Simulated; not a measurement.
# SrHfO3 (P4mm): how G0W0 depends on its starting point, part 2 of 2

One-shot GW is not self-consistent; how far does the start matter for SrHfO3 (P4mm)?

G0W0 on several functionals, plane waves, PAW. Known limits of the many-body steps: not at the basis limit; no spin-orbit coupling; coarse k mesh.

So far. Step 2 (G0W0 on LDA): The gap on the mesh goes from 3.61 eV to 5.38 eV, a correction of +1.78 eV. Between the two edge states, bare exchange in place of the xc potential would open the gap by 10.68 eV, and correlation takes back 8.90 eV.

In doubt: masses and optical values from hybrid runs of this build are listed as unsure (steps 3, 4), which bears on the screening that GW takes from such a start.

## Step 3: G0W0 on HSE06

The same correction from a different start measures what one shot leaves open.

This step: G0W0 on HSE06, plane waves, PAW; PAW set soft_1.

The input, input.yaml:

```yaml
crystal:
  lattice:
    - [4.138109, 0.0, 0.0]
    - [0.0, 4.138109, 0.0]
    - [0.0, 0.0, 4.146736]
  atoms:
    - { symbol: Sr, position: [0.5, 0.5, 0.514816] }
    - { symbol: Hf, position: [0.0, 0.0, 0.992819] }
    - { symbol: O, position: [0.5, 0.0, 0.975217] }
    - { symbol: O, position: [0.0, 0.5, 0.975217] }
    - { symbol: O, position: [0.0, 0.0, 0.485932] }
kpoints:
  mp_grid: { grid: [4, 4, 4] }
hamiltonian:
  xc: hse06
  pseudopotentials: { kind: paw, paw: { folder: soft_1 } }
scf:
  occupations: { method: fixed }
gw:
  n_empty_bands: 261
  ecut_chi: 138
  qp_bands: [v2, c2]
  qp_kpoints: band_edges
  screening: { model: contour_deformation }
```

Started as:

```bash
> dft run input.yaml --threads 3 --pin off --max-ram 92160MiB --backend cuda --events-out ev --progress --plain --runs-dir out --devices 1 --max-vram 13GiB
```

Numbers of over 12 decimals in the logs are rounded to 6 here.

The log of the run:

```text
GPUs: using 1 of 1 available (devices: 1).
[...]
davidson cushion auto → on  (no smearing: the cushion is to keep the highest requested band from converging to the state above it; pin scf.eigensolver.cushion to override)
[...]
GPU FFT provider: cuFFT
GPU libraries: cuBLAS 13.8.2, cuFFT 12.4.0, cuSOLVER 12.3.4
Crystal: 5 atoms, lattice volume = 71.008 Å³
Basis set: ecut = 420 eV, 1357 PW (Γ)
Bands: 33, of which v1, the nominal top of the filled ones, is band 27 counted from 1 (26 counted from 0)
Symmetry: 8 space group operations
[...]
k-points: 18 of 64 (time reversal used)
[...]
GPU buffer pool allocated for 27000 grid points (all kernels)
[...]
SCF iter   1: F=—  HF=-20978.569279 eV  |F-HF|=—  |Δ(HF+E_count)|=         —  Δρ=7.96e-2  dr2=3.67e0  ethr=1.00e-1  ⟨swp⟩=6.8  Hψ=1826  notcnv=0
[...]
SCF iter   6: F=-20977.813725 eV  HF=-20977.813794 eV  |F-HF|=6.88e-5  |Δ(HF+E_count)|=   9.41e-4  Δρ=6.19e-4  dr2=2.10e-4  ethr=3.21e-6  ⟨swp⟩=4.1  Hψ=1736  notcnv=0  defer=1
SCF 1 stopped early in 6 iterations: F = -20977.813725 eV  dr2 = 2.10e-4
[...]
GPU FFT provider: cuFFT
GPU libraries: cuBLAS 13.8.2, cuFFT 12.4.0, cuSOLVER 12.3.4
[...]
GPU buffer pool allocated for 27000 grid points (all kernels)
[...]
Free energy (F): -20980.300247 eV
Frozen-core exchange: fock
[...]
Internal energy: -20980.300247 eV  (E = F + TS)
E sigma→0 (E₀):  -20980.300247 eV
Fermi energy:    9.099907 eV
[...]
--- Band table (eV; the first three rows and the last of 18) ---
  k-point 0: bands = [... 23 lower, 8.0542, 8.7645, 8.7645, 8.7820, 14.4295, 14.5054, 14.5054]
  k-point 1: bands = [... 23 lower, 7.5626, 7.7134, 8.6369, 8.6369, 14.6806, 15.7890, 15.7890]
  k-point 2: bands = [... 23 lower, 7.0503, 7.4271, 8.5642, 8.5642, 15.0024, 17.2588, 17.3903]
  k-point 17: bands = [... 23 lower, 5.4691, 9.0738, 9.0999, 9.0999, 16.9497, 16.9497, 16.9685]
  guard bands above this table: 3 of the run's 33 bands. The solve was not asked for them (output.publish_guard_bands: true or output.eigenvalues: true publishes all)
[...]
0    26      8.7645   -27.4166     4.0926   -23.2495  0.7956     8.6900     8.6901  root
     0    27      8.7820   -27.5038     4.1084   -23.3241  0.7957     8.7107     8.7107  root
     0    28     14.4295    -9.3632    -4.2015   -14.1593  0.8520    15.0262    15.0240  root
     0    29     14.5054    -9.4425    -4.1898   -14.2306  0.8515    15.1059    15.1037  root
     1    26      8.6369   -27.3654     4.1069   -23.1735  0.7956     8.5519     8.5519  root
     1    27      8.6369   -27.3654     4.1069   -23.1735  0.7956     8.5519     8.5519  root
     1    28     14.6806    -9.6568    -4.2679   -14.5300  0.8500    15.2882    15.2859  root
     1    29     15.7890   -10.7493    -4.2332   -15.6873  0.8396    16.4973    16.4938  root
[...]
17    26      9.0999   -25.7030     3.9746   -21.6653  0.7892     9.0368     9.0368  root
    17    27      9.0999   -25.7030     3.9746   -21.6653  0.7892     9.0368     9.0368  root
    17    28     16.9497    -7.2799    -4.1758   -12.1378  0.8561    17.6349    17.6318  root
    17    29     16.9497    -7.2799    -4.1758   -12.1378  0.8561    17.6349    17.6318  root
```

It took 47 s on 1 × NVIDIA H100 80GB HBM3 (shared by 6 runs) with 3 threads of AMD EPYC 7R13 (Zen 3), shared host; peak memory 1.6 GiB.

Numbers from this step:

| Item | Value |
| --- | --- |
| bands summed | 288 |
| RPA ε∞ on this mesh (eigenvalues) | 3.426, 3.426, 3.426 |
| plane waves in the screening matrix | 251 |
| q-points in the mesh | 64 |
| G0W0 gap on the mesh | 5.987 eV |
| k of the valence top | -0.5, -0.5, -0.5 |
| k of the conduction bottom | 0, 0, 0 |
| starting gap on the mesh | 5.330 eV |
| Z at the valence top | 0.7892 |
| Z at the conduction bottom | 0.8520 |
| least direct G0W0 gap on the computed points | 6.313 eV |

Against the run with 4×4×4 mesh, 261 empty bands, screening to 138 eV, PAW set soft_1 files on LDA, the gap moves by +0.60 eV, while the start moved by +1.72 eV.

## Step 4: G0W0 on PBE0

This step: G0W0 on PBE0, plane waves, PAW; PAW set soft_1.

input.yaml: that of step 3 with these lines changed.

```diff
@@ -14,3 +14,3 @@
 hamiltonian:
-  xc: hse06
+  xc: pbe0
   pseudopotentials: { kind: paw, paw: { folder: soft_1 } }
```

The log of the run:

```text
GPUs: using 1 of 1 available (devices: 1).
[...]
GPU FFT provider: cuFFT
GPU libraries: cuBLAS 13.8.2, cuFFT 12.4.0, cuSOLVER 12.3.4
Crystal: 5 atoms, lattice volume = 71.008 Å³
Basis set: ecut = 420 eV, 1357 PW (Γ)
Bands: 33, of which v1, the nominal top of the filled ones, is band 27 counted from 1 (26 counted from 0)
Symmetry: 8 space group operations
[...]
k-points: 18 of 64 (time reversal used)
[...]
1    28     15.0449    -9.6327    -4.1614   -14.1290  0.8579    15.3804    15.3798  root
     1    29     16.1652   -10.7155    -4.1232   -15.2686  0.8483    16.5961    16.5950  root
[...]
17    26      8.7055   -25.7054     3.8417   -22.0687  0.7998     8.9102     8.9106  root
    17    27      8.7055   -25.7054     3.8417   -22.0687  0.7998     8.9102     8.9106  root
    17    28     17.3172    -7.2700    -4.0645   -11.7567  0.8639    17.7404    17.7394  root
    17    29     17.3172    -7.2700    -4.0645   -11.7567  0.8639    17.7404    17.7394  root
[key lines of the parts left out:]
Free energy (F): -20978.087187 eV
Fermi energy:    8.705495 eV
```

Elapsed: 51 s, on 1 × NVIDIA H100 80GB HBM3 (shared by 6 runs) with 3 threads; peak memory 1.7 GiB; 58 s of CPU time.

This step gave:

| Item | Value |
| --- | --- |
| bands summed | 288 |
| RPA ε∞ on this mesh (eigenvalues) | 3.261, 3.262, 3.262 |
| plane waves in the screening matrix | 251 |
| G0W0 gap on the mesh | 6.206 eV |
| k of the valence top | -0.5, -0.5, -0.5 |
| k of the conduction bottom | 0, 0, 0 |
| starting gap on the mesh | 6.086 eV |
| least direct G0W0 gap on the computed points | 6.533 eV |

Against the run with 4×4×4 mesh, 261 empty bands, screening to 138 eV, PAW set soft_1 files on HSE06, the gap moves by +0.22 eV, while the start moved by +0.76 eV.

## Step 5: The starts together

All on the 4×4×4 mesh with 261 empty bands and screening to 138 eV. Times are wall times on 1 × NVIDIA H100 80GB HBM3 (shared by 6 runs) with 3 threads of AMD EPYC 7R13 (Zen 3), shared host, good to a factor of about two.

| start | starting gap (eV) | shift (eV) | G0W0 gap (eV) | RPA ε∞ (harmonic mean) | Z (valence, conduction) | time |
| --- | --- | --- | --- | --- | --- | --- |
| LDA | 3.61 | +1.78 | 5.38 | 4.41 | 0.75, 0.82 | 22 s |
| HSE06 | 5.33 | +0.66 | 5.99 | 3.43 | 0.79, 0.85 | 47 s |
| PBE0 | 6.09 | +0.12 | 6.21 | 3.26 | 0.80, 0.86 | 51 s |

How the two edges are built up, in eV (the quasiparticle level is the starting level plus Σx plus Σc less Vxc):

```
  run               edge  start      Σx     Σc     Vxc     Z     QP
  LDA        valence top   9.74  -25.60   4.34  -20.70  0.75   9.18
  LDA  conduction bottom  13.35   -9.74  -4.56  -15.53  0.82  14.57
HSE06        valence top   9.10  -25.70   3.97  -21.67  0.79   9.04
HSE06  conduction bottom  14.43   -9.36  -4.20  -14.16  0.85  15.02
 PBE0        valence top   8.71  -25.71   3.84  -22.07  0.80   8.91
 PBE0  conduction bottom  14.79   -9.34  -4.10  -13.76  0.86  15.12
```

For a hybrid start, Vxc holds its share of exact exchange.

## Step 6: What came out

```yaml
g0w0_lda: 5.38 eV (start 3.61 eV)
g0w0_hse06: 5.99 eV (start 5.33 eV)
g0w0_pbe0: 6.21 eV (start 6.09 eV)
known_limits: not at the basis limit; no spin-orbit coupling; coarse k mesh
```

**Reading.** The starting gaps span 2.48 eV and the G0W0 gaps 0.82 eV. Between LDA and PBE0, 0.82 eV of the 2.48 eV survives, 33 %. PBE0 screens less than LDA (ε∞ 3.26 against 4.41). Of the 0.82 eV by which its G0W0 gap is higher, the correlation part gives +0.96 eV, and exchange with the one-particle terms, which follow the orbitals, −0.14 eV. The smallest correction, +0.12 eV, is on PBE0, the start nearest to reproducing itself. Bands and cutoff are finite, so the gap is not at the basis limit. The miss can reach some tenths of an eV and take either sign; the mesh is an error of its own. The 4×4×4 mesh is coarse for this cell (its supercell is 17 Å along the shortest edge). The RPA ε∞ on it, from the LDA start, is 4.41; such meshes misread the long-range screening, most where the gap is narrow. The many-body steps are scalar-relativistic: spin-orbit coupling is not in them.

[Paths, hosts, dates, memory and timing lines, banners, echoed tables and standing remarks are left out of the program output.]

[Logs are printed without paths, hosts, clocks, repeated set-up lines and the standing remarks that a program may print on its own settings, such as how far it seeks lower states.]

[Runs of the session that timed out or met a known fault of the program may be left out.]

[Cells called generated may have been cut or substituted from an entry of the Crystallography Open Database or the Materials Project.]

[Hosts, paths, dates, database ids (printed as entryN), source tags and the programs' standing remarks are cut or masked in the printed files.]
